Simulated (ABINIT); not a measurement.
# Quasiparticle gap of K2S (Fm-3m) in ABINIT, part 3 of 3

Wanted: ground state, empty states, screening and self-energy for K2S (Fm-3m).

ABINIT 10.8.3; PBE and many-body steps on it, plane waves. Known limits of the many-body steps: not at the basis limit; coarse k mesh.

So far. Step 4 (Empty states on the mesh, 2×2×2 mesh, 84 bands): On this mesh the gap is 2.395 eV. Step 5 (Screening, 2×2×2 mesh, 78 bands, screening to 106.1 eV): Local fields lower ε∞ by 18 %. On a Γ-centred mesh this coarse the value itself is usually too large, while a short band sum pulls it down.

### 6. Self-energy, 2×2×2 mesh, 78 bands, screening to 106.1 eV

The self-energy is evaluated for the states that the input lists, and the levels follow from it, in one-shot runs by the linearised quasiparticle equation.

This step: G0W0 on PBE, plane waves, norm-conserving pseudopotentials.

File run.abi:

```
acell 3*1.0 Angstrom
rprim 
  -0.000000000000 3.695500000000 3.695500000000
  3.695500000000 -0.000000000000 3.695500000000
  3.695500000000 3.695500000000 -0.000000000000
ntypat 2
znucl 19 16
natom 3
typat 1 1 2
xred 
  0.250000000000 0.250000000000 0.250000000000
  0.750000000000 0.750000000000 0.750000000000
  0.000000000000 0.000000000000 0.000000000000
pp_dirpath "pseudos"
pseudos "K.upf, S.upf"
ecut 33
ngkpt 2 2 2
nshiftk 1
shiftk 0 0 0
kptopt 1
chksymbreak 0
istwfk *1
occopt 1
irdwfk 1
optdriver 4
nband 78
gwcalctyp 0
ecutsigx 33
symsigma 1
nkptgw 2
kptgw 
  0.5000000000 0.5000000000 0.0000000000
  0.0000000000 0.0000000000 0.0000000000
bdgw 
  11 14
  10 15
ecuteps 3.9
irdscr 1
ppmodel 1
indata_prefix "in"
outdata_prefix "out"
tmpdata_prefix "tmp"
```

On the command line:

```sh
$ OMP_NUM_THREADS=1 mpirun -n 4 abinit run.abi > log
```

Numbers of over 12 decimals in the logs are rounded to 6 here.

The program printed:

```text
.Version 10.8.3 of ABINIT. v10.8.2 released Aug 2026.

 Symmetries : space group Fm -3 m (#225); Bravais cF (face-center cubic)
[... echo of the input left out ...]
== DATASET  1 ==================================================================
-   mpi_nproc: 4, omp_nthreads: 1 (-1 if OMP is not activated)

--- !DatasetInfo
iteration_state: {dtset: 1, }
dimensions: {natom: 3, nkpt: 3, mband: 78, nsppol: 1, nspinor: 1, nspden: 1, mpw: 6218, }
cutoff_energies: {ecut:  33.0, pawecutdg:  -1.0, }
electrons: {nelect:   2.40000000E+01, charge:   0.00000000E+00, occopt:   1.00000000E+00, tsmear:   1.00000000E-02, }

 SIGMA: Calculation of the GW corrections

 Based on a program developped by R.W. Godby, V. Olevano, G. Onida, and L. Reining.
 Incorporated in ABINIT by V. Olevano, G.-M. Rignanese, and M. Torrent.
.Using double precision arithmetic ; gwpc =  8

[... cell and pseudopotentials left out ...]
--------------------------------------------------------------------------------

 ==== K-mesh for the wavefunctions ====
 Number of points in the irreducible wedge :     3
[... list of points left out ...]
 Together with 48 symmetry operations and time-reversal symmetry
 yields     8 points in the full Brillouin Zone.

 ==== Q-mesh for screening function ====
 Number of points in the irreducible wedge :     3
[... list of points left out ...]
 Together with 48 symmetry operations and time-reversal symmetry
 yields     8 points in the full Brillouin Zone.

 vcoul_init : cutoff-mode = AUXILIARY_FUNCTION
 q-points for optical limit:   1
     1)      0.000010    0.000020    0.000030
 setmesh: FFT mesh size selected  =    54x   54x   54
          total number of points  =       157464

 Number of electrons calculated from density =   24.0000; Expected =   24.0000
 average of density, n =  0.035234
 r_s =    1.8923
 omega_plasma =   18.1067 [eV]

 === KS Band Gaps ===
  >>>> For spin  1
   Minimum direct gap =   2.5968 [eV], located at k-point      :   0.0000  0.0000  0.0000
   Fundamental gap    =   2.3953 [eV], Top of valence bands at :   0.5000  0.5000  0.0000
                                       Bottom of conduction at :   0.0000  0.0000  0.0000
 SIGMA fundamental parameters:
 PLASMON POLE MODEL  1
 number of plane-waves for SigmaX                 6183
 number of plane-waves for SigmaC and W            259
 number of plane-waves for wavefunctions          6183
 number of bands                                    78
 number of independent spin polarizations            1
 number of spinorial components                      1
 number of k-points in IBZ                           3
 number of q-points in IBZ                           3
 number of symmetry operations                      48
 number of k-points in BZ                            8
 number of q-points in BZ                            8
 number of frequencies for dSigma/dE                 9
 frequency step for dSigma/dE [eV]                0.25
 number of omega for Sigma on real axis              0
 max omega for Sigma on real axis  [eV]           0.00
 zcut for avoiding poles [eV]                     0.10

 EPSILON^-1 parameters (SCR file):
 dimension of the eps^-1 matrix on file            259
 dimension of the eps^-1 matrix used               259
 number of plane-waves for wavefunctions          6183
 number of bands                                    78
 number of q-points in IBZ                           3
 number of frequencies                               2
 number of real frequencies                          1
 number of imag frequencies                          1

 matrix elements of self-energy operator (all in [eV])

 Perturbative Calculation

--- !SelfEnergy_ee
iteration_state: {dtset: 1, }
kpoint     : [   0.500,    0.500,    0.000, ]
spin       : 1
KS_gap     :    3.516
QP_gap     :    4.837
Delta_QP_KS:    1.321
data: !SigmaeeData |
     Band     E0 <VxcDFT>   SigX SigC(E0)      Z dSigC/dE  Sig(E)    E-E0       E
       11   1.680 -12.042 -15.038   2.015   0.786  -0.273 -12.813  -0.770   0.910
       12   1.680 -12.042 -15.038   2.015   0.786  -0.273 -12.813  -0.770   0.910
       13   5.196  -5.893  -2.507  -2.734   0.845  -0.184  -5.342   0.551   5.747
       14   6.983  -8.456  -3.827  -2.941   0.835  -0.197  -7.046   1.410   8.393

--- !SelfEnergy_ee
iteration_state: {dtset: 1, }
kpoint     : [   0.000,    0.000,    0.000, ]
spin       : 1
KS_gap     :    2.597
QP_gap     :    3.910
Delta_QP_KS:    1.313
data: !SigmaeeData |
     Band     E0 <VxcDFT>   SigX SigC(E0)      Z dSigC/dE  Sig(E)    E-E0       E
       10   1.479 -11.640 -14.598   1.993   0.786  -0.272 -12.398  -0.759   0.720
       11   1.479 -11.640 -14.598   1.993   0.786  -0.272 -12.398  -0.759   0.720
       12   1.479 -11.640 -14.598   1.993   0.786  -0.272 -12.398  -0.759   0.720
       13   4.075  -6.259  -2.801  -2.799   0.841  -0.189  -5.704   0.554   4.630
       14   7.147  -8.988  -4.067  -2.897   0.835  -0.198  -7.298   1.689   8.837
       15   7.147  -8.988  -4.067  -2.897   0.835  -0.198  -7.298   1.689   8.837

== END DATASET(S) ==============================================================
================================================================================

 -outvars: echo values of variables after computation  --------
           etotal      0.0000000000E+00
            nband          78
             nkpt           3
          spgroup         225
 [... the other variables as echoed above ...]

 Calculation completed.
```

Wall time 5.8 s (4 MPI ranks of Arm Neoverse V1, shared host); peak memory 0.87 GiB; 23 s of CPU time.

This step gave:

```yaml
g0w0_gap_on_the_points_computed: 3.720 eV
starting_gap_on_the_mesh: 2.395 eV
k_of_the_valence_top: 0.5, 0.5, 0
k_of_the_conduction_bottom: 0, 0, 0
z_at_the_valence_top: 0.786
z_at_the_conduction_bottom: 0.841
least_direct_g0w0_gap_on_the_computed_points: 3.91 eV
```

The gap on the mesh goes from 2.40 eV to 3.72 eV, a correction of +1.32 eV.

Limits: finite bands, cutoff and mesh; coarse k mesh. v1 is the top filled band, c1 the lowest empty one. The levels before and after the correction (eV, zero at the valence-band top of each column):

```csv
,conduction bottom,valence top
Kohn-Sham,2.40,0.00
G0W0,3.72,0.00
```

```csv
,level,energy (eV)
Kohn-Sham,(0.5 0.5 0) v2-v1,0.000
Kohn-Sham,(0.5 0.5 0) c1,3.516
Kohn-Sham,(0.5 0.5 0) c2,5.303
Kohn-Sham,Γ v3-v1,-0.201
Kohn-Sham,Γ c1,2.395
Kohn-Sham,Γ c2-c3,5.467
G0W0,(0.5 0.5 0) v2-v1,0.000
G0W0,(0.5 0.5 0) c1,4.837
G0W0,(0.5 0.5 0) c2,7.483
G0W0,Γ v3-v1,-0.190
G0W0,Γ c1,3.720
G0W0,Γ c2-c3,7.927
```

### 7. Where the time went

Times are wall times on 4 MPI ranks of Arm Neoverse V1, shared host, good to a factor of about two.

```csv
step,time,share,memory (GiB)
ground state,24 s,21 %,0.45
bands along the symmetry lines,60 s,52 %,0.38
empty states on the mesh,18 s,16 %,0.32
screening,6.5 s,6 %,0.72
self-energy,5.8 s,5 %,0.87
```

### 8. Outcome

* PBE gap: 2.40 eV, indirect
* G0W0 gap on the mesh: 3.72 eV
* GW settings: 2×2×2 mesh, 78 bands, screening to 106.1 eV, Godby-Needs plasmon pole
* known limits: not at the basis limit; coarse k mesh

**Reading.** G0W0 moves the gap on the mesh from 2.40 eV to 3.72 eV (+1.32 eV), with Z of 0.79 and 0.84 at the edges. Local fields lower the RPA ε∞ on this mesh from 4.29 to 3.51; a Γ-centred mesh this coarse tends to raise both, most where the direct gap is narrow, while a short band sum lowers them. Only 2 of the mesh's irreducible points were corrected, so a valley elsewhere could overtake. The dearest step here is «bands along the symmetry lines». Bands and cutoff are finite, so the gap is not at the basis limit. The miss can reach some tenths of an eV and take either sign; the mesh is an error of its own. In the G0W0 run levels were corrected at 2 k points alone, so a gap called «on the mesh» is the least over those, and an edge elsewhere would be missed. The 2×2×2 mesh is coarse for this cell, which bears on the long-range parts of exchange and screening.

[Paths, hosts, dates, memory and timing lines, banners, echoed tables and standing remarks are left out of the program output.]

[Logs are printed without paths, hosts, clocks, repeated set-up lines and the standing remarks that a program may print on its own settings, such as how far it seeks lower states.]

[Runs of the session that timed out or met a known fault of the program may be left out.]

[Hosts, paths, dates, database ids (printed as entryN), source tags and the programs' standing remarks are cut or masked in the printed files.]

[G0W0 gaps are taken among the corrected bands and points alone; a level outside them can change the order at an edge.]

[Where the unnamed code stands beside ABINIT at settings called matched, ABINIT's density can come from a denser mesh and the files from another edition; pairs whose starting gaps differed by over 0.03 eV were left out, so agreement reads better than it is.]
